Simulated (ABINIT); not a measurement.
Planning a run of ABINIT 10.8.3 on K2LiGaF6 (Fm-3m). The input:

```
acell 3*1.0 Angstrom
rprim 
  -0.000000000000 4.054210000000 4.054210000000
  4.054210000000 0.000000000000 4.054210000000
  4.054210000000 4.054210000000 -0.000000000000
ntypat 4
znucl 19 3 31 9
natom 10
typat 1 1 2 3 4 4 4 4 4 4
xred 
  0.750000000000 0.750000000000 0.750000000000
  0.250000000000 0.250000000000 0.250000000000
  0.500000000000 0.500000000000 0.500000000000
  0.000000000000 0.000000000000 0.000000000000
  0.761506000000 0.238494000000 0.238494000000
  0.238494000000 0.238494000000 0.761506000000
  0.238494000000 0.761506000000 0.761506000000
  0.238494000000 0.761506000000 0.238494000000
  0.761506000000 0.238494000000 0.761506000000
  0.761506000000 0.761506000000 0.238494000000
pp_dirpath "pseudos"
pseudos "K.upf, Li.upf, Ga.upf, F.upf"
ecut 36
ngkpt 2 2 2
nshiftk 1
shiftk 0 0 0
kptopt 1
chksymbreak 0
istwfk *1
occopt 1
irdwfk 1
optdriver 4
nband 82
gwcalctyp 0
ecutsigx 36
symsigma 0
nkptgw 1
kptgw 
  0.0000000000 0.0000000000 0.0000000000
bdgw 
  36 42
ecuteps 3.2
irdscr 1
ppmodel 1
indata_prefix "in"
outdata_prefix "out"
tmpdata_prefix "tmp"
```

```sh
OMP_NUM_THREADS=1 mpirun -n 4 abinit run.abi > log
```

Question: How long will it take on 4 MPI ranks of Arm Neoverse N1, shared host, and how much memory?

It took 17 s; on shared hardware allow 8.7 s to 35 s. Peak host memory was 1.3 GiB.

[Paths, hosts, dates, memory and timing lines, banners, echoed tables and standing remarks are left out of the program output.]

[Logs are printed without paths, hosts, clocks, repeated set-up lines and the standing remarks that a program may print on its own settings, such as how far it seeks lower states.]

[Runs of the session that timed out or met a known fault of the program may be left out.]

[Hosts, paths, dates, database ids (printed as entryN), source tags and the programs' standing remarks are cut or masked in the printed files.]

[G0W0 gaps are taken among the corrected bands and points alone; a level outside them can change the order at an edge.]

[Where the unnamed code stands beside ABINIT at settings called matched, ABINIT's density can come from a denser mesh and the files from another edition; pairs whose starting gaps differed by over 0.03 eV were left out, so agreement reads better than it is.]
